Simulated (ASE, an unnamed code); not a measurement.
# H15W3C3S4N3 (P-1) (56 atoms): cheaper and dearer calculations compared, part 2 of 2

Aim: see how far forces, energy, pressure and gap of H15W3C3S4N3 (P-1) (56 atoms) move when the settings change, and what each change costs. A setting counts as converged where the r.m.s. difference of forces stays under 1 % of the r.m.s. force.

unnamed code; Kohn-Sham DFT, PBE+D4, PAW (set soft_2), plane waves.

The cell: 30 H, 6 W, 6 C, 8 S and 6 N. The main run has no spin polarisation. The levels lack spin–orbit coupling.

So far. Step 10 (Γ point alone): Forces differ from the reference by 32 meV/Å r.m.s., 14 % of their size, far over a tolerance of 1 %; the energy by +4.1 meV/atom, the pressure by +0.024 GPa and the gap by +0.079 eV. The setting is coarser than the default on purpose. Step 11 (A changed input): The change made on purpose: kpoints.mp_grid.grid = [1, 1, 1].

## Step 13: What the reference run shows

The comparisons rest on this run, so its electronic structure is set out here.

Length of the force by element:

```csv
element,coordination,atoms,mean length of the force (eV/Å),spread,least,most
C,all,6,0.289,0.0168,0.269,0.310
H,all,30,0.317,0.144,0.121,0.551
N,all,6,0.723,0.0311,0.680,0.752
S,all,8,0.301,0.0302,0.267,0.339
W,all,6,0.125,0.0802,0.0377,0.231
```

Intrinsic-atomic-orbital charges by element:

```csv
element,coordination,atoms,mean charge (e),spread,least,most
C,all,6,-0.396,0.0077,-0.404,-0.385
H,all,30,0.223,0.0603,0.154,0.304
N,all,6,-0.545,0.0053,-0.553,-0.540
S,all,8,-0.471,0.0423,-0.521,-0.407
W,all,6,0.457,0.0026,0.453,0.459
```

States in the cell by windows of 1 eV, zero at the Fermi level; the larger projections on atomic orbitals stand beside the total:

```csv
from (eV),to (eV),total,W d,S p,H s,N p,C p,S s
-14,-13,5.3,0.2,0.0,1.1,0.5,0.1,1.5
-13,-12,22.7,1.4,0.1,3.2,1.5,0.3,11.2
-12,-10,0.0,0.0,0.0,0.0,0.0,0.0,0.0
-10,-9,11.4,0.1,0.1,3.1,6.2,1.5,0.1
-9,-8,0.7,0.0,0.0,0.2,0.4,0.1,0.0
-8,-7,13.0,0.3,0.2,2.5,4.7,4.7,0.0
-7,-6,11.0,0.3,0.2,2.1,3.7,4.3,0.0
-6,-5,18.5,2.0,2.9,5.1,1.3,5.8,0.2
-5,-4,17.9,5.1,7.3,1.0,1.5,1.0,1.1
-4,-3,13.9,2.8,4.7,1.3,3.6,1.0,0.1
-3,-2,17.6,3.1,12.3,0.2,0.9,0.2,0.1
-2,-1,6.1,0.6,5.3,0.0,0.1,0.0,0.0
-1,0,18.0,13.3,3.6,0.2,0.4,0.1,0.1
0,1,4.0,2.5,1.1,0.1,0.0,0.0,0.0
1,2,0.0,0.0,0.0,0.0,0.0,0.0,0.0
2,3,0.6,0.2,0.0,0.1,0.0,0.0,0.0
3,4,30.7,17.8,4.2,2.4,0.6,0.5,0.4
4,5,12.7,3.9,1.5,2.1,0.5,0.5,0.3
```

Between -26 and -14 eV lie 12 more states.

The stored curve holds about 168 of the 216 electrons; the rest, give or take the few that broadening carries across the Fermi level, lie in deeper levels below its range.

The levels nearest the highest filled one (over half full), pooled over k-points and spins:

```csv
level less the highest filled one (eV),occupation
-0.0426,2
-0.0321,2
-0.0236,2
-0.0057,2
-9.0e-4,2
0,2
0.530,0
0.557,0
0.567,0
0.584,0
0.589,0
0.591,0
```

Electrostatic potential energy in the ac plane at fractional y = 0.220, with atoms of H and W and C and N within 0.2 Å of it. With pseudopotentials it is smooth inside the atoms' cores, unlike the true potential.

Values in eV, 13 rows by 16 columns, each cell a mean:
```
  9   9   9   9   9   9   9   9   9   9   9   8   8   9   9   9
  3   8   9   8   4  -3   2   8   9   9   9   9   9   9   7   1
 -2   7   7   2 -20 -26  -3   8   9   8   7   8   9   7  -5 -17
 -1  -5   0  -1 -13  -6   5   8   7   3   2   7   9   6  -1  -1
-36 -39 -14   2   0   0   4   3 -24 -24   3   8   9   9   5 -12
-42 -35  -4   2  -2   0   5 -11 -36 -12   7   9   9   8  -3 -37
-19  -5  -3   0   4   7   8   4   2   6   8   8   7   5  -2 -20
  0 -23 -29  -6   8   9   8   7   8   9   8   2  -5   2   6   5
 -6 -26 -15   5   9   8   1   5   9   9   7   0   0   7   9   7
  6   4   8   9   8  -4 -24   5   9   9   9   8   9   9   9   9
  9   9   9   5  -8 -33 -16   6   9   9   9   9   9   9   9   9
  9   8  -2 -20 -27 -30  -3   8   9   9   9   9   7   7   8   9
  9   8   5   5   3   5   8   9   9   9   9   8   5   7   8   9
```
Columns run along a (9.1 Å; values clipped at the 3rd and 97th percentile), rows up along c (9.6 Å). Atoms in or near the plane, at fractional coordinates: H at (0.38, 0.26), H at (0.21, 0.11), W at (0.03, 0.59), C at (0.32, 0.14), N at (0.52, 0.59).

Valence density in the ac plane at fractional y = 0.220, with atoms of H and W and C and N within 0.2 Å of it. It is the smooth field of the valence electrons, not physical close to the nuclei.

Values in e/Å³, 13 rows by 16 columns, each cell a mean:
```
0.1 0.1 0.1 0.1 0.1 0.1 0.1 0.1 0.0 0.0 0.0 0.0 0.0 0.0 0.0 0.1
0.4 0.2 0.1 0.1 0.4 0.6 0.4 0.1 0.0 0.0 0.0 0.0 0.0 0.1 0.2 0.4
0.6 0.2 0.2 0.5 1.0 1.1 0.6 0.1 0.0 0.0 0.0 0.0 0.0 0.2 0.6 0.9
0.5 0.5 0.5 0.7 0.9 0.8 0.3 0.1 0.2 0.4 0.4 0.1 0.1 0.2 0.5 0.6
3.4 3.6 1.0 0.4 0.4 0.4 0.2 0.5 1.9 2.0 0.5 0.1 0.0 0.1 0.2 1.0
4.7 3.3 0.6 0.4 0.4 0.3 0.3 1.3 2.7 1.3 0.2 0.0 0.1 0.1 0.4 3.3
1.5 0.7 0.7 0.6 0.3 0.1 0.1 0.3 0.5 0.2 0.1 0.1 0.2 0.4 0.5 1.3
0.6 1.0 1.1 0.7 0.2 0.0 0.0 0.1 0.0 0.0 0.1 0.4 0.7 0.5 0.3 0.2
0.7 1.1 0.8 0.3 0.1 0.1 0.3 0.2 0.0 0.1 0.2 0.5 0.5 0.2 0.1 0.2
0.3 0.3 0.2 0.1 0.1 0.8 1.4 0.3 0.0 0.0 0.1 0.2 0.1 0.0 0.1 0.1
0.0 0.0 0.1 0.3 0.9 1.7 1.2 0.2 0.0 0.0 0.0 0.0 0.0 0.0 0.0 0.0
0.0 0.0 0.4 1.3 1.6 1.5 0.7 0.1 0.0 0.0 0.0 0.0 0.1 0.1 0.0 0.0
0.0 0.1 0.2 0.3 0.3 0.3 0.1 0.0 0.0 0.0 0.0 0.1 0.2 0.1 0.0 0.0
```
Columns run along a (9.1 Å), rows up along c (9.6 Å). Atoms in or near the plane, at fractional coordinates: H at (0.38, 0.26), H at (0.21, 0.11), W at (0.03, 0.59), C at (0.32, 0.14), N at (0.52, 0.59).

Mean intrinsic-atomic-orbital charges: C -0.40, H +0.22, N -0.55, S -0.47, W +0.46 e. The largest share in the top eV of filled states is W d (75 % of the projected weight), and in the lowest eV of empty states W d (66 % of the projected weight).

## Step 14: Structure statistics

Bonds and neighbours are counted at the geometry of the runs.

Density 4.15 g/cm³, 11.06 Å³ an atom.

g(r), total and by pair (bins of 0.2 Å):

```csv
r (Å),total,H-H,H-S,H-C,H-N,H-W,S-S
1.00,4.24,0.00,0.00,21.30,15.65,0.00,0.00
1.20,0.00,0.00,0.00,0.00,0.00,0.00,0.00
1.40,0.43,0.00,0.00,0.00,0.00,0.00,0.00
1.60,0.36,1.25,0.00,0.00,0.00,0.00,0.00
1.80,0.90,3.12,0.00,0.00,0.00,0.00,0.00
2.00,0.54,0.25,0.00,4.00,0.00,0.00,0.00
2.20,0.91,0.34,0.00,0.00,5.45,0.00,0.00
2.40,1.65,3.56,0.00,0.00,0.00,0.00,0.00
2.60,0.57,0.58,0.88,0.00,0.00,0.00,0.00
2.80,0.61,0.28,0.82,0.00,1.40,2.16,0.00
3.00,0.85,1.13,2.09,1.53,0.29,0.00,0.00
3.20,0.93,1.02,2.02,1.57,0.55,0.00,0.00
3.40,1.20,0.85,1.23,1.41,0.00,1.42,6.35
3.60,1.15,1.18,1.10,0.64,0.62,0.63,1.24
3.80,0.92,0.85,1.42,0.57,0.57,0.78,0.56
4.00,0.80,1.02,1.68,0.68,0.87,0.00,0.00
4.20,0.79,0.56,0.80,1.40,0.76,1.53,0.00
4.40,1.12,0.85,1.07,1.12,2.52,0.41,0.00
4.60,1.28,0.88,1.27,1.03,0.91,2.07,0.00
4.80,0.92,1.00,0.54,0.84,0.59,1.31,1.29
5.00,1.03,1.19,0.42,0.99,0.89,1.62,3.77
5.20,1.04,1.27,0.75,0.91,1.20,1.72,0.56
5.40,1.24,1.05,1.54,0.85,1.86,1.59,0.27
5.60,0.92,1.14,0.59,1.14,0.69,1.47,0.75
5.80,0.97,0.93,0.98,1.13,1.14,1.07,0.46
6.00,0.96,0.66,0.62,0.84,1.52,1.30,3.19
6.20,0.87,0.77,0.80,1.28,0.63,0.99,0.61
6.40,1.16,0.92,1.40,0.74,1.13,1.80,0.37
```

Bonds by pair of elements; cutoffs follow the first minimum of g(r), held within bounds set by covalent radii, and pairs that aren't listed don't count as bonded (cutoffs were set anew for this text, so counts can differ from the run's own analysis):

```csv
pair A-B,cutoff (Å),bonds,mean length (Å),spread (Å),shortest (Å),B about A,A about B
H-C,1.34,18,1.09,0,1.09,0.6,3
H-N,1.27,12,1.01,0,1.01,0.4,2
S-W,3.12,24,2.46,0.015,2.44,3,4
C-N,1.79,6,1.48,0.002,1.48,1,1
N-W,2.73,6,2.28,0.011,2.27,1,1
```

How many atoms have how many bonded neighbours:

```csv
element,mean,1,3,4,5
C,4,0,0,6,0
H,1,30,0,0,0
N,4,0,0,6,0
S,3,0,8,0,0
W,5,0,0,0,6
```

Rings of the network by King's shortest-path rule, up to 12 atoms, one path for each pair of neighbours; H, halogens, alkali and alkaline-earth atoms are left out, and the last column divides by all other atoms, bonded or not:

```csv
ring size (atoms),rings,per network atom
4,12,0.462
6,11,0.423
```

With the cutoffs above, all C atoms have 4, all H atoms have 1, all N atoms have 4 and all S atoms have 3 bonded neighbours. Rings of 4 atoms are the most common (52 % of those counted); sizes run from 4 to 6.

Local excerpt of 13 atoms (numbers count through the whole input) about N53, which bears the longest force; x, y, z are measured from there.

```csv
atom,x,y,z,distance (Å),bonds,intrinsic-atomic-orbital charge (e),Fx,Fy,Fz (eV/Å)
N53,0.00,0.00,0.00,0.00,4,-0.55,0.16,-0.60,0.43
H7,0.65,0.77,-0.07,1.01,1,0.30,0.14,0.44,-0.14
H5,-0.93,0.36,-0.21,1.01,1,0.30,-0.29,0.24,-0.18
C39,0.36,-1.00,-1.03,1.48,4,-0.40,-0.11,0.26,-0.05
H19,0.34,-0.53,-2.01,2.11,1,0.15,0.09,-0.03,-0.29
H21,-0.35,-1.82,-1.00,2.11,1,0.19,-0.09,-0.15,0.04
H23,1.36,-1.37,-0.83,2.11,1,0.18,0.14,-0.06,0.05
W33,-0.01,-0.75,2.17,2.29,5,0.46,0.01,0.00,0.03
H13,-0.57,2.67,0.64,2.80,1,0.16,0.14,-0.24,-0.18
S45,-1.01,-2.86,1.46,3.37,3,-0.41,-0.11,-0.16,-0.28
S47,2.26,-1.69,1.94,3.43,3,-0.49,0.24,-0.02,-0.21
S43,-2.26,0.15,2.68,3.51,3,-0.52,-0.19,0.15,-0.11
S50,0.97,1.28,3.16,3.55,3,-0.47,0.07,0.25,-0.10
```

The column of bonds counts only the pairs H-C within 1.34 Å, H-N within 1.27 Å, S-W within 3.12 Å, C-N within 1.79 Å, N-W within 2.73 Å; other neighbours, such as metal atoms beside each other in a compound, aren't counted, and periodic images can show an atom twice.

## Step 15: Outcome

```
free energy per atom                             : -1318.4773 eV/atom
density                                          : 4.146 g/cm³
pressure                                         : 1.484 GPa
r.m.s. force component                           : 0.2201 eV/Å
gap (highest filled to lowest empty level) : 0.5303 eV
wall time of the 10 DFT runs                     : 7 min
```

**Reading.** No finished run tests a higher cutoff or a denser k-mesh on its own, so convergence there is open. Of the numerical variants, support functions high (2.8 %), support functions medium (3.0 %), Γ point alone (14 %) and cutoff 250 eV (88 %) lie over 1 %. Among the changes of functional, dispersion, potentials or spin set against this reference that can be judged, functional RPBE+D4 moves the forces most, by 64 meV/Å r.m.s. (29 %). Left aside here: spin polarised (0.02 meV/Å). At 56 atoms the fastest of the runs at a preset level, support functions medium, takes roughly 3.3 times the time of plane waves (whose run also made extra analyses, so the like-for-like ratio is larger), in 13 SCF cycles against 11. Differences between support functions and plane waves include what basis error the plane-wave run still has.

Filled and empty levels are parted by 0.530 eV on the run's k-points; the mesh holds the band edges only if they fold onto it, so the gap at this level can be narrower or closed. With the cutoffs above, all C atoms have 4, all H atoms have 1, all N atoms have 4 and all S atoms have 3 bonded neighbours.

What to keep in mind: In the spin-polarised runs the search for a state of lower energy was switched off. The geometry starts from published positions and isn't relaxed at this level: its force components are 0.22 eV/Å r.m.s.

Wall times in the study that this comes from, which may hold more runs than are used here (H15W3C3S4N3, 56 atoms), on shared hosts:

| program | run | level | k-mesh | cutoff | hardware | wall time |
| --- | --- | --- | --- | --- | --- | --- |
| ASE | building the cell | – | – | – | 1 thread of Intel Xeon at 2.80GHz (Skylake/Cascade Lake) | 1.3 s |
| unnamed code | SCF and DOS | PBE+D4 | 2×2×2 | 420 eV | 4 threads of Intel Xeon Platinum 8488C (Sapphire Rapids) | 21 s |
| unnamed code | SCF | PBE+D4, medium-accuracy support functions | 2×2×2 | 420 eV | 4 threads of Intel Xeon Platinum 8488C (Sapphire Rapids) | 70 s |
| unnamed code | SCF and DOS | RPBE+D4 | 2×2×2 | 420 eV | 4 threads of Intel Xeon Platinum 8488C (Sapphire Rapids) | 15 s |
| unnamed code | SCF and DOS | PBE+D4, spin-polarised | 2×2×2 | 420 eV | 4 threads of Intel Xeon Platinum 8488C (Sapphire Rapids) | 25 s |
| unnamed code | SCF and DOS | PBE | 2×2×2 | 420 eV | 4 threads of Intel Xeon Platinum 8488C (Sapphire Rapids) | 14 s |
| unnamed code | SCF and DOS (altered settings) | PBE+D4 | 2×2×2 | 250 eV | 4 threads of Intel Xeon Platinum 8488C (Sapphire Rapids) | 7.5 s |
| unnamed code | SCF and DOS | PBE+D4 | 2×2×2 | 870 eV | 4 threads of Intel Xeon Platinum 8488C (Sapphire Rapids) | 78 s |
| unnamed code | SCF | PBE+D4, high-accuracy support functions | 2×2×2 | 420 eV | 4 threads of Intel Xeon Platinum 8488C (Sapphire Rapids) | 3 min |
| unnamed code | SCF and DOS (altered settings) | PBE+D4 | 1×1×1 | 420 eV | 4 threads of Intel Xeon Platinum 8488C (Sapphire Rapids) | 3.4 s |
| unnamed code | SCF (altered settings) | PBE+D4 | 1×1×1 | 420 eV | 4 threads of Intel Xeon Platinum 8488C (Sapphire Rapids) | 2.5 s |

[Logs are printed without paths, hosts, clocks, repeated set-up lines and the standing remarks that a program may print on its own settings, such as how far it seeks lower states.]

[Hosts, paths, dates, database ids (printed as entryN), source tags and the programs' standing remarks are cut or masked in the printed files.]
